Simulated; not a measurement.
Planning a run of the program on GaS (P6_3/mmc). The input:

```yaml
crystal:
  lattice:
    - [3.585, 0.0, 0.0]
    - [-1.7925, 3.1047010726, 0.0]
    - [0.0, 0.0, 15.5]
  atoms:
    - { symbol: Ga, position: [0.3333333333, 0.6666666667, 0.17] }
    - { symbol: Ga, position: [0.6666666667, 0.3333333333, 0.67] }
    - { symbol: Ga, position: [0.3333333333, 0.6666666667, 0.33] }
    - { symbol: Ga, position: [0.6666666667, 0.3333333333, 0.83] }
    - { symbol: S, position: [0.3333333333, 0.6666666667, 0.6] }
    - { symbol: S, position: [0.6666666667, 0.3333333333, 0.1] }
    - { symbol: S, position: [0.3333333333, 0.6666666667, 0.9] }
    - { symbol: S, position: [0.6666666667, 0.3333333333, 0.4] }
kpoints:
  mp_grid: { grid: [6, 6, 2] }
hamiltonian:
  xc: pbe
scf:
  occupations: { method: fixed }
dielectric: {}
```

```sh
dft run input.yaml --threads 3 --pin off --max-ram 64512MiB --backend cuda --events-out ev --progress --plain --runs-dir out --devices 1 --max-vram 24GiB  # rebuilt from the run's record
```

Question: How long will it take on 1 × NVIDIA H100 80GB HBM3 (shared by 3 runs) with 3 threads of AMD EPYC 7R13 (Zen 3), shared host, and how much memory?

It took 68 s; on shared hardware allow 34 s to 2.3 min. Peak host memory was 4.7 GiB.

[Paths, hosts, dates, memory and timing lines, banners, echoed tables and standing remarks are left out of the program output.]

[Logs are printed without paths, hosts, clocks, repeated set-up lines and the standing remarks that a program may print on its own settings, such as how far it seeks lower states.]

[Runs of the session that timed out or met a known fault of the program may be left out.]

[Cells called generated may have been cut or substituted from an entry of the Crystallography Open Database or the Materials Project.]

[Hosts, paths, dates, database ids (printed as entryN), source tags and the programs' standing remarks are cut or masked in the printed files.]
